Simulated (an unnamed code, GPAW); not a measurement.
**SnS2 (model structure): second-harmonic generation and kin**

How strongly does SnS2 (model structure) double the frequency of light? The structure is a model built here, which may or may not match a known phase. The cell is first relaxed with the unnamed code.

Calculated with GPAW 26.7.0; DFT, PBE, plane-wave PAW (GPAW data sets), scalar-relativistic, independent-particle second-harmonic generation.

**1. Starting point**

The cell holds 3 atoms: 1 Sn and 2 S. Its edges and angles: a = 3.668 Å, b = 3.668 Å, c = 29.711 Å, α = 90.0°, β = 90.0°, γ = 90.0°. All Ge replaced by Sn in a single layer of GeS2. Vacuum lies along c. The height across the vacuum is the one that the program set for its solve, not the one typed.

**2. Relaxation**

The structure was built or cut out here, so it is relaxed before any spectrum is computed.

This step: DFT, PBE, plane-wave PAW, default files, scalar-relativistic, relaxation (unnamed code).

The input, input.yaml:

```yaml
crystal:
  lattice:
    - [3.66805766, 0.0, 0.0]
    - [0.0, 3.66805766, 0.0]
    - [0.0, 0.0, 18.80997154]
  atoms:
    - { symbol: Sn, position: [0.0, 0.5, 0.5] }
    - { symbol: S, position: [0.0, 0.0, 0.57856416] }
    - { symbol: S, position: [0.5, 0.5, 0.42143584] }
  periodic: [true, true, false]
kpoints:
  mp_grid: { grid: [6, 6, 1] }
scf:
  occupations: { method: fermi_dirac, width: 0.05 }
hamiltonian:
  xc: pbe
output:
  forces: true
  stress: true
relax:
  f_tol: 0.02
  max_steps: 50
  cell: {}
```

Launch:

```bash
$ dft run input.yaml --threads 1 --pin off --max-ram 4096MiB --backend cpu --events-out ev --progress --plain --runs-dir out
```

Numbers of over 12 decimals in the logs are rounded to 6 here.

Output:

```text
[...]
--- Relaxed structure (4 steps of the walk, 4 accepted, 1 SCFs on fresh bases) ---
  F+E_penalty+E_count = -7829.22530515 eV   max|allowed force component| = 3.790e-3 eV/Å   (the final SCF, on the basis selected at the relaxed cell)
  cell:  # Å, volume = 425.4664 Å³
    - [3.784189, 0, 0]
    - [0, 3.784189, 0.0]
    - [0, 0.0, 29.711158]
  atoms:
    - { symbol: Sn, position: [0, 0.5, 0.316547] }
    - { symbol: S, position: [0, 0, 0.368333] }
    - { symbol: S, position: [0.5, 0.5, 0.264762] }
[key lines of the parts left out:]
SCF converged after 6 iterations
Free energy (F): -7829.225305 eV
Fermi energy:    -5.374577 eV
P = ½ c Tr σ = 0.0361 N/m
```

Wall time 28 s (1 thread of Arm Neoverse V1, shared host); peak memory 0.47 GiB.

With the open boundary the program solves in a cell lengthened to 29.7 Å along the normal; volumes below are of that cell.

Step by step:

```tsv
step	energy less that of the first step (eV)	largest force component (eV/Å)	volume (Å³)
1	0.0000	1.2809	399.75
2	-0.1517	0.2414	411.08
3	-0.1694	0.0299	421.25
4	-0.1707	0.0049	425.47
5*	-0.1719	0.0038	425.47
```

Relaxation steps marked * repeat the geometry before them on a plane-wave basis chosen anew for their cell, so energy and pressure can jump there.

The run keeps the 8 symmetry operations that it works with, so distortions that break them were not tested.

```tsv
cell as run	before	after	change
a (Å)	3.668	3.784	+3.2 %
b (Å)	3.668	3.784	+3.2 %
```

The atoms that moved most (Å, along periodic axes as changes of fractional coordinates times the final cell, across vacuum about the mean position):

```tsv
atom	dx	dy	dz	length
S2	0.000	0.000	0.061	0.061
S3	0.000	0.000	-0.061	0.061
```

The relaxed structure:

```
Sn S
1.0
     3.78419    0.00000    0.00000
     0.00000    3.78419    0.00000
     0.00000    0.00000   29.71116
Sn S
1 2
Direct
  0.00000 0.50000 0.31655
  0.00000 0.00000 0.36833
  0.50000 0.50000 0.26476
```

The relaxation ends with a largest force component of 0.0038 eV/Å.

**3. Ground state**

The self-consistent density comes first; it also tells whether there is a gap, which decides the occupations and the need for a Drude term.

This step: DFT, PBE, plane-wave PAW (GPAW data sets), scalar-relativistic, ground state (GPAW 26.7.0).

The cell differs from the one that the last finished run ended in (c 29.711 → 18.810 Å).

The input, gs.py:

```python
from ase import Atoms
from ase.dft.bandgap import bandgap
from gpaw import GPAW, PW, FermiDirac

atoms = Atoms(['Sn', 'S', 'S'],
              cell=[[3.784189341600, 0.000000000000, 0.000000000000],
                    [0.000000000000, 3.784189341600, 0.000000000000],
                    [0.000000000000, 0.000000000000, 18.809971540000]],
              scaled_positions=[[0.000000000000, 0.500000000000, 0.500000000000],
                                [1.000000000000, 0.000000000000, 0.581797227200],
                                [0.500000000000, 0.500000000000, 0.418202772800]],
              pbc=[True, True, False])
atoms.calc = GPAW(mode=PW(500), xc='PBE', kpts={'size': (6, 6, 1), 'gamma': True},
                  occupations=FermiDirac(0.05), maxiter=150, txt='gs.txt')
print('energy (eV)', atoms.get_potential_energy())
print('Fermi level (eV)', atoms.calc.get_fermi_level())
print('valence electrons', atoms.calc.get_number_of_electrons())
print('gap (eV)', bandgap(atoms.calc, output=None)[0])
print('direct gap (eV)', bandgap(atoms.calc, direct=True, output=None)[0])
atoms.calc.write('gs.gpw')
```

Launch:

```bash
$ OMP_NUM_THREADS=1 python gs.py
```

Output:

```text
__  _  _
 | _ |_)|_||  |
 |__||  | ||/\| - 26.7.0

Versions:
  Python: 3.12.14
  ASE:    3.29.0
  Numpy:  2.5.5
  Scipy:  1.18.1
  Libxc:  7.0.0

Input parameters:
  mode=PW(ecut=500.0),
  kpts=MonkhorstPack(size=(6, 6, 1), gamma=True),
  maxiter=150,
  occupations=Occupations(name='fermi-dirac', width=0.05, fixmagmom=False),
  xc=XC(name='PBE')

Diagonalizing LCAO Hamiltonian
Converting LCAO to pw mode
   .--------.
[...]
|         15 |         2.686 |     0.000 |
|         16 |         2.686 |     0.000 |

Gap: 1.429 eV
Transition (v -> c):
  (s=0, k=3, n=12, [0.00, 0.50, 0.00]) -> (s=0, k=0, n=13, [0.00, 0.00, 0.00])
Direct/indirect transitions are different
Direct gap: 1.700 eV
Transition at: (s=0, k=0, n=12, [0.00, 0.00, 0.00])
vacuum-level: 2.820  # V

--- standard output ---
energy (eV) -13.148189
Fermi level (eV) -2.555127
valence electrons 26.0
gap (eV) 1.429117
direct gap (eV) 1.699735
[key lines of the parts left out:]
Converged in 10 steps
Free energy:     -13.148189
dipole moment: (-24.787907, -12.157251, 0.000014)  # |e|*Ang
```

Numbers from this step:

| Quantity | Value |
| --- | --- |
| energy | -13.15 eV |
| Fermi energy | -2.555 eV |
| gap on the k-mesh | 1.429 eV |
| direct gap on the mesh | 1.700 eV |
| electrons | 26 |

There is a gap, 1.43 eV on this mesh (points off the mesh can give less).

**4. Momentum matrix elements**

First the matrix elements, on the mesh without point-group folding.

This step: DFT, PBE, plane-wave PAW (GPAW data sets), scalar-relativistic, bands at fixed density, momentum matrix elements (GPAW 26.7.0).

The input, nlo.py:

```python
from ase.dft.bandgap import bandgap
from gpaw import GPAW, FermiDirac
from gpaw.nlopt.matrixel import make_nlodata

calc = GPAW('gs.gpw').fixed_density(kpts={'size': (13, 13, 1), 'gamma': True}, nbands=35, convergence={'bands': 29},
                                    occupations=FermiDirac(0.001), symmetry={'point_group': False, 'time_reversal': True}, txt='nlo.txt')
print('gap (eV)', bandgap(calc, output=None)[0])
print('direct gap (eV)', bandgap(calc, direct=True, output=None)[0])
print('top band over the Fermi level (eV)', min(calc.get_eigenvalues(kpt=k)[28] for k in range(len(calc.get_ibz_k_points()))) - calc.get_fermi_level())
calc.write('nlo.gpw', mode='all')
make_nlodata('nlo.gpw', ni=1, nf=29).write('mml.npz')
```

Launch:

```bash
$ OMP_NUM_THREADS=1 python nlo.py
```

Output:

```text
Diagonalizing LCAO Hamiltonian
Converting LCAO to pw mode
convergence criteria:
- Maximum integral of absolute [eigenst]ate change: 4e-08 eV^2 / valence electron
maximum number of iterations: 150

SCF iterations
|iter     |      energy | eigst |  dens |
|iter:   1||             | +2.67 |       |
|iter:   2||             | +1.41 |       |
|iter:   3||             | +0.48 |       |
[...]
|iter:  13||             | -6.85 |       |
|iter:  14||             | -7.37 |       |
|iter:  15||             | -7.78c|       |
SCF steps: 15
  __  _  _
 | _ |_)|_||  |
[...]
Versions:
  Python: 3.12.14
  ASE:    3.29.0
  Numpy:  2.5.5
  Scipy:  1.18.1
  Libxc:  7.0.0

Input parameters:
  mode=PW(ecut=500.0),
  convergence={'bands': 29},
  gpts=array([20, 20, 98]),
  kpts=MonkhorstPack(size=(13, 13, 1), gamma=True),
  maxiter=150,
  nbands=35,
  occupations=Occupations(name='fermi-dirac', width=0.001, fixmagmom=False),
  parallel={},
  symmetry=Symmetry(point_group=False),
  xc=XC(name='PBE')

--- standard output ---
gap (eV) 1.433621
direct gap (eV) 1.699735
top band over the Fermi level (eV) 10.203607
Calculating momentum matrix elements for spin channel 0.
```

**5. Second-harmonic generation**

The second-order response, which needs sums over three bands.

This step: DFT, PBE, plane-wave PAW (GPAW data sets), scalar-relativistic, independent-particle second-harmonic generation (GPAW 26.7.0).

The input, shg.py:

```python
import numpy as np
from gpaw.mpi import world
from gpaw.nlopt.basic import NLOData
from gpaw.nlopt.shg import get_shg

nlodata = NLOData.load('mml.npz', comm=world)
w = np.linspace(0.05, 6, 121)
for pol in ['xxz', 'zxx']:
    x = get_shg(nlodata, freqs=w, eta=0.05, pol=pol, eshift=0, gauge='lg', out_name=f'shg_{pol}.npy')
    np.savetxt(f'shg_{pol}.txt', np.c_[w, x[1].real * 1e12, x[1].imag * 1e12], fmt='%.5g', header='eV, Re and Im chi(2) in pm/V')
```

Launch:

```bash
$ OMP_NUM_THREADS=1 python shg.py
```

Output:

```text

--- standard output ---
Calculating SHG spectrum (in 1 cores).
Calculation in the lg gauge for element xxz.

Calculating SHG spectrum (in 1 cores).
Calculation in the lg gauge for element zxx.
```

Numbers from this step:

```
largest chi(2) component at low energy : 37.71 nm pm/V
largest chi(2) at a resonance          : 672.1 nm pm/V
```

Table of |χ(2)(−2ω;ω,ω)| by pump photon energy; values in nm pm/V:

```tsv
pump photon energy (eV)	xxz	zxx
0.2	38.3	33.3
0.4	40.3	33.7
0.6	43.8	33.7
0.8	49.0	29.7
1.0	78.4	66.4
1.2	63.8	165
1.4	97.9	223
1.6	159	298
1.8	317	227
2.0	582	187
2.2	240	299
2.4	128	92.7
2.6	168	98.1
2.8	265	253
3.0	266	290
3.2	287	232
3.4	108	278
3.6	144	368
3.8	46.7	265
4.0	45.4	483
4.2	62.3	123
4.4	73.6	162
4.6	202	27.2
4.8	259	71.8
5.0	145	61.6
5.2	16.7	37.1
5.4	176	35.4
5.6	178	56.6
5.8	81.2	42.4
6.0	66.0	47.1
```

**6. Outcome**

```
largest chi(2) component at low energy (second-harmonic generation, xxz) : 37.7 nm pm/V
```

In words: The largest component at low energy is 37.7 nm pm/V; the highest resonance of the components run reaches 672 nm pm/V on the program's fine grid, a height that hangs on mesh and broadening. Heights and fine structure depend on the k-mesh and the broadening typed. These are independent-particle sums without local fields or excitons, and a gap that is too small makes χ(2) too large. The scripts print values over the cell's volume; the tables give them times the cell height, 1.88 nm. Besides steps told in other documents, this task had 1 run with a known fault of program or setting; those not told in a step above aren't shown.

[Machine, clock and banner lines and Python warnings are left out of the logs.]

[Logs are printed without paths, hosts, clocks, repeated set-up lines and the standing remarks that a program may print on its own settings, such as how far it seeks lower states.]

[Hosts, paths, dates, database ids (printed as entryN), source tags and the programs' standing remarks are cut or masked in the printed files.]
